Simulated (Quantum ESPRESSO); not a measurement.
Entries from a set of simulations; values are calculated unless marked as measured.

```json
{"subject": "Canted and collinear textures of FeB", "lattice_ang": [[1.4525, -3.7919, 0.0], [1.4525, 3.7919, 0.0], [0.0, 0.0, 2.9208]], "atoms": [["Fe", 0.8542, 0.1458, 0.75], ["Fe", 0.1458, 0.8542, 0.25], ["B", 0.5666, 0.4334, 0.75], ["B", 0.4334, 0.5666, 0.25]], "method": "PBE; plane waves with unnamed-code NC SR PBE potentials, no spin-orbit coupling (and 1 further level or step)", "program": "Quantum ESPRESSO 7.5", "settings_of_one_run": "unnamed-code NC SR PBE, potential files Fe: Fe.upf, B: B.upf, cutoff 1034.03 eV, 6×6×6 k-mesh, 54 bands, methfessel-paxton occupations, smearing width 0.2 eV, SCF threshold 4.00e-8, starting moments 2.8 2.8 0 0 μB", "cost": "4 runs, 41 min in all on 4 MPI ranks of Arm Neoverse V1, shared host (the runs of this entry)", "notes": "Known weakness: gga takes another form for collinear and canted starts. Without spin–orbit coupling only the angles between moments matter. The cell holds only so many moments, so longer spirals cannot form in it.", "results": {"lowest_start": "collinear parallel", "its_final_state": "ferromagnetic", "its_moments": "1.58 μB", "its_net_moment": "3.13 μB a cell"}}
```

[Logs and program files are shortened in this print: banners, set-up blocks, solver, clock and traceback lines can be left out without a mark of their own.]

[Logs are printed without paths, hosts, clocks, repeated set-up lines and the standing remarks that a program may print on its own settings, such as how far it seeks lower states.]

[Hosts, paths, dates, database ids (printed as entryN), source tags and the programs' standing remarks are cut or masked in the printed files.]

[Where a cell is said to come from a database of computed structures, the database is the Materials Project.]
